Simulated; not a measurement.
# Sr_Sc in Sc2Si2O7 (C2/m), charge 0, part 2 of 2

Wanted: the geometry of Sr_Sc at charge 0 in Sc2Si2O7 (C2/m), and the states that it brings. We take a cell of 88 host atoms with 1 Sc taken out and 1 Sr put in.

Plane-wave PAW DFT, PBEsol; relaxation and single points of a defect supercell.

So far: Set-up; Relaxation, PBEsol.

### 3. Levels and charges at this geometry

Level of this step: plane-wave PAW DFT, PBEsol; single point of a neutral defect supercell on the structure relaxed with PBEsol.

The relaxed structure is kept and the sampling changed to a 2×2×2 shifted mesh. This run also reports how far each state near the gap is spread, and the spin density at the nuclei.

The sampling is now a 2×2×2 shifted mesh.

File q0_M1.point/input.yaml:

```yaml
crystal:
  checkpoint: "../q0_M1.relax.run"
  host: checkpoint
basis:
  ecutwfc: 420
  xc_grid: 2
hamiltonian:
  xc: pbesol
kpoints:
  mp_grid: { grid: [2, 2, 2], shift: [0.5, 0.5, 0.5] }
magnetization:
  spin_polarized: true
  initial_magnetization: 1
  spin_locking: { lock_magnetization: hard }
scf:
  occupations: { method: fermi_dirac, width: 0.01 }
  max_iter: 60
output:
  forces: true
  eigenvalues: true
  charged_corrections:
    epsilon: [[3.73, 0.0, 0.05], [0.0, 3.63, 0.0], [0.05, 0.0, 3.43]]
    static_epsilon: [[12.14, 0.0, -0.56], [0.0, 10.01, 0.0], [-0.56, 0.0, 9.26]]
    defect_position: [0.654838, 0.345162, 0.5]
  eigenstates: { localisation: true }
  populations: true
  efg: {}
  band_densities: [{ bands: [v1, v1] }, { bands: [c1, c1] }]
  write_density: true
  write_potential: true
  volumetric_format: npy
  elf: true
checkpoint:
  read: "../q0_M1.relax.run"
  write: "../q0_M1.point.run"
  compress: false
  write_wavefunctions: false
  write_every: 100000
```

Launch:

```console
$ dft run input.yaml --threads 4 --pin off --max-ram 6594MiB --backend cpu --events-out ev --progress --plain --runs-dir out
```

Numbers of over 12 decimals in the logs are rounded to 6 here.

Log:

```text
[...]
crystal.checkpoint: the structure is that of <dir>, a `relax` run, at its step 9: its result, under pbesol at a charge of 0 e; 88 atoms read, 0 with a starting moment; crystal.structure_sha256 for this input is
Sr: output.efg is read without spin–orbit coupling, which moves field gradients at and beside such atoms by some per cent and up to a factor of two; PAW files take it under magnetization.noncollinear and magnetization.spin_orbit
[...]
Crystal: 88 atoms, lattice volume = 1007.894 Å³
Basis set: ecut = 420 eV, 19713 PW (Γ), exchange–correlation on 144×144×128 points (8 copies of the dense FFT grid, shifted against one another)
Bands: 376, of which v1, the nominal top of the filled ones, is band 288 counted from 1 (287 counted from 0)
Symmetry: 1 space group operations
[...]
k-points: 4 of 8 (time reversal used)
[...]
Stability of the state it starts from, as read at its close in the collinear treatment: not read negative (Ritz values of 1 − χ₀K, real part plus size of imaginary part, from 1.0 to 1.1, by its mixing steps under no symmetry); [...]
Starting moments: Σ|m| = 1 μB on 88 of 88 sites; this step starts from the density that it was given
[...]
iter 1 solved again at ethr=9.36e-6 eV; its pass at ethr=3.10e-3 eV (dr2=5.38e-2 eV) is discarded
SCF iter   1: F=—  HF=-76651.734357 eV  |F-HF|=—  |Δ(HF+E_count)|=         —  Δρ=2.06e-3 (↑1.05e-4 ↓2.06e-3)  dr2=4.15e-2  dr2_m=9.84e-3  M=1.000 μB ∫|m|=1.119 μB  β_m=0.30  ethr=9.36e-6  ⟨swp⟩=6.0  Hψ=18593  notcnv=0
[...]
spin=Collinear: Kerker preconditioning applied to the charge; magnetization (m = ρ↑ − ρ↓) channel mixes plain (no charge-response kernel on spin).
SCF iter   2: F=—  HF=-76651.733199 eV  |F-HF|=—  |Δ(HF+E_count)|=   1.16e-3  Δρ=1.27e-3 (↑2.42e-4 ↓1.27e-3)  dr2=1.34e-2  dr2_m=3.56e-3  M=1.000 μB ∫|m|=1.114 μB  β_m=0.31  ethr=7.21e-6  ⟨swp⟩=1.9  Hψ=3386  notcnv=0
[...]
SCF iter  20: F=-76651.733850 eV  HF=-76651.733850 eV  |F-HF|=4.39e-9  |Δ(HF+E_count)|=   2.68e-9  Δρ=4.54e-7 (↑1.66e-7 ↓4.54e-7)  dr2=5.97e-9  dr2_m=4.17e-10  M=1.000 μB ∫|m|=1.109 μB  ethr=6.79e-12  ⟨swp⟩=7.0  Hψ=14509  notcnv=0
SCF 1 converged in 20 iterations: F = -76651.733850 eV  dr2 = 5.97e-9
[...]
SCF converged after 20 iterations
[...]
Magnetization: 1.0000 μB (288.0000 up, 287.0000 down)
Absolute magnetization: 1.1087 μB (∫|ρ↑−ρ↓|, with the PAW one-centre terms)
[...]
Per-site moments (μB) at R_I (Å): [(-0.000338278, 0.840554), (-0.000319691, 0.852584), (-0.000508911, 0.665971), [... 85 left out ...]
Free energy (F): -76651.733850 eV
[...]
Internal energy: -76651.726819 eV  (E = F + TS)
E sigma→0 (E₀):  -76651.730335 eV
Entropy (-TS):   -0.007031 eV (-0.080 meV/atom)
Fermi energy:    6.266267 (↑ 8.484176, ↓ 6.266266) eV
[...]
--- Forces (eV/Å), atoms counted from 1 ---
  atom   1  Sc     0.06247914    -0.02300094    -0.00109776
  atom   2  Sc     0.00795752    -0.01933280     0.01411989
  [... 2 atoms left out ...]
  atom   5  O     -0.02334479    -0.00987255     0.03617244
  [... 46 atoms left out ...]
  atom  52  O      0.01090487     0.01059881    -0.00952022
  [... 2 atoms left out ...]
  atom  55  O      0.08653534     0.01155384     0.02450602
  atom  56  Sr    -0.00180575    -0.06752748     0.00068714
  atom  57  Sc    -0.00214301    -0.01996175     0.00130394
  [... 4 atoms left out ...]
  atom  62  O     -0.00980927     0.01018854     0.00801558
  [... 2 atoms left out ...]
  atom  65  O     -0.08642504     0.01248225    -0.02582144
  [... 9 atoms left out ...]
  atom  75  O     -0.02512645    -0.00344095     0.00067345
  [... 7 atoms left out ...]
  atom  83  O      0.02708562    -0.01231673    -0.03828968
  [... 2 atoms left out ...]
  atom  86  O      0.02277141    -0.00261814     0.00035014
  [... 2 atoms left out ...]
  max |Σ_I F_I| component: 3.45e-5 eV/Å
--- PAW observables at the nuclei: V_zz in 10²¹ V/m², potentials from the cell's mean, atoms counted from 1 ---
  [... 8 lines on atoms farther from the defect left out ...]
  atom   5  O  V_zz =    +4.242768   η = 0.5237   by run symmetry: allowed
            electrostatic potential = -622.842312 V   contact ρ = 2142.556687 e/Å³   contact ρ_s (e/Å³): all electrons +0.030131, valence +0.169445
  [... 92 lines on atoms farther from the defect left out ...]
  atom  52  O  V_zz =    +5.217722   η = 0.1728   by run symmetry: allowed
[...]
atom  55  O  V_zz =    +4.554775   η = 0.0604   by run symmetry: allowed
[...]
atom  56  Sr V_zz =    -8.364303   η = 0.6608   by run symmetry: allowed
[...]
atom  57  Sc V_zz =    +3.284756   η = 0.5570   by run symmetry: allowed
[...]
atom  62  O  V_zz =    +5.218627   η = 0.1726   by run symmetry: allowed
[...]
atom  65  O  V_zz =    +4.555371   η = 0.0578   by run symmetry: allowed
[...]
atom  75  O  V_zz =    +8.960625   η = 0.2546   by run symmetry: allowed
[...]
atom  83  O  V_zz =    +4.197637   η = 0.5806   by run symmetry: allowed
[...]
atom  86  O  V_zz =    +8.962529   η = 0.2566   by run symmetry: allowed
[...]
--- Band table (eV; the first three rows and the last of 8) ---
[...]
[... further k-points left out ...]
--- Löwdin populations: 88 sites ---
  site symbol       q [e]    m [muB]
     0     Sc      9.7115    -0.0010
     1     Sc      9.7023    -0.0009
  [... 2 atoms left out ...]
     4      O      6.8138     0.0956
  [... 46 atoms left out ...]
    51      O      6.8224     0.0065
  [... 2 atoms left out ...]
    54      O      6.8046     0.0727
    55     Sr      8.1936     0.0054
    56     Sc      9.7344    -0.0060
  [... 4 atoms left out ...]
    61      O      6.8226     0.0066
  [... 2 atoms left out ...]
    64      O      6.8046     0.0728
  [... 9 atoms left out ...]
    74      O      6.7948     0.0037
  [... 7 atoms left out ...]
    82      O      6.8120     0.1004
  [... 2 atoms left out ...]
    85      O      6.7947     0.0039
  [... 2 atoms left out ...]
  spilling = 0.008233 (of n_electrons = 575.000000)
--- Band densities, each state counted as filled ---
  window                                       electrons  max residual (eV)  cut levels
  bands: [v1, v1]                    1.000000 + 1.000000             7.0e-8           0
  bands: [c1, c1]                    1.000000 + 1.000000             3.6e-5           0
```

Run time: 7.3 min. Hardware: 4 threads of Arm Neoverse V2, shared host; peak memory 4.9 GiB; 29 min of CPU time.

Reading the cycles: dr2 is the Hartree energy of the density residual (eV), the measure of convergence; HF is the Harris–Foulkes estimate of the energy, which meets the free energy F at convergence.

Under PBEsol at a 2×2×2 shifted mesh the largest force component on this structure is 0.09 eV/Å.

From eigenstates.tsv, first k-point; energies on the run's zero. The participation number counts the atoms that a state is spread over, of 88; bands count from 0.

| spin | band | energy (eV) | occupation | participation | largest share on | share |
| --- | --- | --- | --- | --- | --- | --- |
| down | 281 | 5.998 | 1.00 | 30.9 | O62 | 0.09 |
| down | 282 | 6.025 | 1.00 | 19.0 | O33 | 0.11 |
| down | 283 | 6.068 | 1.00 | 29.3 | O43 | 0.08 |
| down | 284 | 6.103 | 1.00 | 23.9 | O11 | 0.09 |
| down | 285 | 6.169 | 1.00 | 12.9 | O55 | 0.17 |
| down | 286 | 6.263 | 0.58 | 18.7 | O65 | 0.11 |
| down | 287 | 6.279 | 0.22 | 19.7 | O87 | 0.10 |
| down | 288 | 10.844 | 0.00 | 17.8 | Sc23 | 0.12 |
| down | 289 | 10.937 | 0.00 | 11.2 | Sc35 | 0.22 |
| down | 290 | 11.007 | 0.00 | 13.2 | Sc2 | 0.15 |
| down | 291 | 11.074 | 0.00 | 16.1 | Sc23 | 0.17 |
| up | 282 | 5.984 | 1.00 | 41.8 | O62 | 0.05 |
| up | 283 | 5.996 | 1.00 | 28.7 | O33 | 0.07 |
| up | 284 | 6.011 | 1.00 | 32.9 | O11 | 0.07 |
| up | 285 | 6.054 | 1.00 | 23.5 | O65 | 0.10 |
| up | 286 | 6.112 | 1.00 | 21.7 | O55 | 0.10 |
| up | 287 | 6.155 | 1.00 | 21.7 | O65 | 0.11 |
| up | 288 | 10.844 | 0.00 | 17.8 | Sc23 | 0.12 |
| up | 289 | 10.936 | 0.00 | 11.2 | Sc35 | 0.22 |
| up | 290 | 11.006 | 0.00 | 13.2 | Sc2 | 0.15 |
| up | 291 | 11.073 | 0.00 | 16.1 | Sc23 | 0.17 |
| up | 292 | 11.161 | 0.00 | 13.2 | Sc35 | 0.17 |

Valence electrons by atom (Löwdin), nearest atoms first, with the excess over far atoms of the same element, which can also hold differences between inequivalent host sites (the log counts sites from 0):

| atom | distance from the centre (Å) | electrons | excess |
| --- | --- | --- | --- |
| Sr56 | 0.26 | 8.194 | - |
| O65 | 2.18 | 6.805 | 0.052 |
| O55 | 2.19 | 6.805 | 0.052 |
| O52 | 2.45 | 6.822 | 0.070 |
| O83 | 2.45 | 6.812 | 0.060 |
| O5 | 2.46 | 6.814 | 0.062 |
| O62 | 2.47 | 6.823 | 0.070 |
| Sc57 | 3.18 | 9.734 | 0.020 |

The largest moments in the atoms' spheres: O87 0.09, O11 0.09, O83 0.07, O5 0.07, O65 0.05, O55 0.05 μB.

Isotropic hyperfine couplings from the contact spin densities (Fermi contact term with core polarisation, no dipolar part), the largest:

| atom | isotope | distance from the centre (Å) | contact spin density (e/Å³) | A (MHz) |
| --- | --- | --- | --- | --- |
| Si81 | 29Si | 5.87 | -0.0460 | 6.1 |
| Si3 | 29Si | 5.88 | -0.0432 | 5.7 |
| O87 | 17O | 4.81 | 0.0586 | -5.3 |
| O11 | 17O | 4.83 | 0.0551 | -5.0 |
| Sc57 | 45Sc | 3.18 | -0.0222 | -3.6 |
| Si59 | 29Si | 3.38 | -0.0269 | 3.5 |
| Si47 | 29Si | 3.39 | -0.0268 | 3.5 |
| Si80 | 29Si | 3.45 | -0.0234 | 3.1 |
| Si14 | 29Si | 6.22 | -0.0229 | 3.0 |
| Si4 | 29Si | 3.46 | -0.0224 | 2.9 |

Spin density in the bc plane at fractional x = 0.655, through the centre, with atoms of Sc and Si and O and Sr within 0.45 Å of it.

Ten even steps from '0' (-0.001 e/Å³) to '9' (0.051 e/Å³), each cell a mean:
```
000000000000000000000000000000
000001100000000000000000000000
000026300000000000000000000000
000023100000000000000000000000
000000000000000000000000000000
000000000000000000000000000000
000000000000000000000000000000
000000000000000100000000000000
100000000000001220000000000000
121000000000001210000000000000
021000000001000000000000000000
000000000001100000000000000000
000000000000000000000000000000
000012100000000000000000000000
000149400000000000001000000000
000159200000000000000000000000
000010000000000000000000000000
000000000000000000000000000000
000000000000000000000000000000
000000000000000000000000000000
000000000000000000000000000000
010000000000000000000000000000
110000000000000000000000000000
000000000000000000000000000000
```
Columns run along b (10.7 Å), rows up along c (9.4 Å). Atoms in or near the plane, at fractional coordinates: Sc at (0.34, 0.00), Si at (0.11, 0.20), O at (0.04, 0.10), Sr at (0.36, 0.50), O at (0.04, 0.60), O at (0.20, 0.86), Sc at (0.85, 0.01), Si at (0.61, 0.21), O at (0.54, 0.11), O at (0.70, 0.36), Sc at (0.85, 0.50), Si at (0.62, 0.71), O at (0.70, 0.87).

ELF of down spins in the bc plane at fractional x = 0.655, through the centre, with atoms of Sc and Si and O and Sr within 0.45 Å of it. It is the smooth field of the valence electrons, not physical close to the nuclei.

Ten even steps from '_' (0.01) to '@' (0.83), each cell a mean:
```
--::..__..--::..**%%++%%**....--::____::++++::++%%**%%**....
______::**%%%%==::**##**::__________--%%@@@@##::==**++..____
____..++%%@@@@%%==....____________..**@@@@@@@@++..__________
____..**@@@@@@@@**..______________::**@@%%%%@@**..__________
__..::**@@@@@@##==________________::**@@@@@@##--____________
__....--##%%**--..______________....::++##**--..____________
::==--....--::..______________..----::....::..____________..
##%%%%++......______________..==**%%**::..::::..________::==
@@@@@@##--....______::--::__::**%%@@%%==::::::..________==%%
@@%%@@**::________==%%@@%%==..**%%%%**::......__..====::==@@
@@@@%%==..______--@@@@%%@@##::==####==..______::####%%**--%%
%%%%++::______..**@@++--%%@@::..----..________++##::++##::++
--::..__..--::..**@@##**@@%%::________::==--..++%%++####....
______--**%%##----%%@@@@@@++________--##%%%%++::**##**::____
____::**%%@@@@##::::++++--________..++@@@@@@%%==......______
____--##@@@@@@%%==________________::**@@@@@@@@++..____..____
__..--##@@@@@@##--______________..::**@@@@@@**--____________
__..::==##%%**--..____________......--**##++::______________
::----..::--::..____________..--==--....::::..____________..
##%%%%==....::....________::++##@@%%++..::::..__________::++
@@@@@@##--::::....________++%%@@@@@@##::::::..__________==%%
@@%%@@##::......__..====..==@@@@%%@@**......____::++**::==@@
@@@@%%==..______::##%%%%++--%%@@@@%%==________--%%##%%**--%%
%%%%++..________**##::++##::++%%##++..________**##..++##::++
```
Columns run along b (10.7 Å), rows up along c (9.4 Å). Atoms in or near the plane, at fractional coordinates: Sc at (0.34, 0.00), Si at (0.11, 0.20), O at (0.04, 0.10), Sr at (0.36, 0.50), O at (0.04, 0.60), O at (0.20, 0.86), Sc at (0.85, 0.01), Si at (0.61, 0.21), O at (0.54, 0.11), O at (0.70, 0.36), Sc at (0.85, 0.50), Si at (0.62, 0.71), O at (0.70, 0.87).

Valence density in the bc plane at fractional x = 0.655, through the centre, with atoms of Sc and Si and O and Sr within 0.45 Å of it. It is the smooth field of the valence electrons, not physical close to the nuclei.

Values in e/Å³, 13 rows by 16 columns, each cell a mean:
```
0.1 0.1 0.2 0.4 1.2 4.2 1.7 0.1 0.1 0.1 0.3 0.7 1.1 3.5 1.5 0.1
0.0 0.2 1.5 2.3 0.5 0.2 0.1 0.0 0.0 0.2 1.9 3.2 0.6 0.2 0.1 0.1
0.1 0.3 1.4 1.3 0.2 0.0 0.0 0.0 0.1 0.3 1.2 1.2 0.2 0.0 0.0 0.0
0.3 0.4 0.3 0.2 0.1 0.0 0.0 0.1 0.2 0.4 0.3 0.3 0.1 0.0 0.0 0.1
2.0 1.2 0.3 0.1 0.1 0.1 0.2 0.1 0.6 0.9 0.4 0.2 0.2 0.1 0.1 0.4
2.6 0.9 0.1 0.1 0.3 1.5 1.7 0.5 0.5 0.5 0.2 0.1 0.4 2.5 1.7 0.8
0.3 0.1 0.1 0.1 0.7 2.3 2.3 0.6 0.1 0.1 0.1 0.2 1.4 6.2 3.4 0.3
0.0 0.1 0.6 0.8 0.4 1.0 0.8 0.1 0.0 0.1 0.7 1.3 0.6 1.4 0.5 0.1
0.1 0.3 2.0 1.9 0.3 0.1 0.0 0.0 0.1 0.3 1.8 2.1 0.3 0.1 0.0 0.0
0.1 0.3 0.8 0.5 0.1 0.0 0.0 0.0 0.1 0.3 0.6 0.5 0.1 0.0 0.0 0.0
0.7 0.7 0.3 0.2 0.1 0.0 0.0 0.2 0.8 0.7 0.3 0.2 0.1 0.0 0.0 0.2
3.2 1.4 0.2 0.2 0.2 0.6 0.4 0.8 3.1 1.2 0.2 0.2 0.2 0.8 0.6 0.8
1.2 0.4 0.1 0.1 1.1 5.4 3.0 0.5 1.0 0.3 0.1 0.1 1.2 5.8 3.4 0.6
```
Columns run along b (10.7 Å), rows up along c (9.4 Å). Atoms in or near the plane, at fractional coordinates: Sc at (0.34, 0.00), Si at (0.11, 0.20), O at (0.04, 0.10), Sr at (0.36, 0.50), O at (0.04, 0.60), O at (0.20, 0.86), Sc at (0.85, 0.01), Si at (0.61, 0.21), O at (0.54, 0.11), O at (0.70, 0.36), Sc at (0.85, 0.50), Si at (0.62, 0.71), O at (0.70, 0.87).

From the caveats of place-levels on the PBEsol run of this state at a 2×2×2 shifted mesh, each cut to its opening words:

- charge 0 (1 μB): its displacements don't fall off away from the defect: farther atoms stand 0.047 Å off the host's places

### 4. Results

| Item | Value |
| --- | --- |
| charge | 0 |
| total moment | 1.00 μB, locked in the input |
| energy gained in the first finished relaxation of this state as set up | 10.92 eV, from the randomly displaced start |
| largest displacement from the ideal sites | 0.45 Å |
| neighbours of Sr56 | O 2.33, O 2.33, O 2.39, O 2.39, O 2.50, O 2.50 Å |
| move of Sr56 off its site | 0.27 Å |
| states at the filling edge | filled in part |
| largest moment in an atom's sphere | 0.09 μB on O87; 1 other comes within a tenth of that |

In words: At charge 0 the cell relaxes by 10.92 eV from its start (a figure that depends in part on that start) in its first finished relaxation; after the last one (PBEsol) atoms stand up to 0.45 Å from the ideal sites. place-levels (PBEsol) holds charge 0 at 1 μB, and puts (0/−1) at 0.26 eV above the valence top, with a gap of 4.43 eV. The energy fell by 10.920 eV from the randomly displaced start; against the sites as typed, O83 ends farthest off, by 0.45 Å, once the mean shift is taken out. Under PBEsol at a 2×2×2 shifted mesh, some levels at the filling edge are filled in part, under a smearing of 0.01 eV. Limits: PBEsol makes the gap too small and tends to spread out bound carriers.

[Logs are printed without paths, hosts, clocks, repeated set-up lines and the standing remarks that a program may print on its own settings, such as how far it seeks lower states.]

[Hosts, paths, dates, database ids (printed as entryN), source tags and the programs' standing remarks are cut or masked in the printed files.]

[A defect's name tells the site on which it was built; relaxed atoms can leave that site.]

[For some hosts the program warned that the k-mesh of the response run may be too coarse for force constants and the static dielectric constant; such warnings are not shown here.]
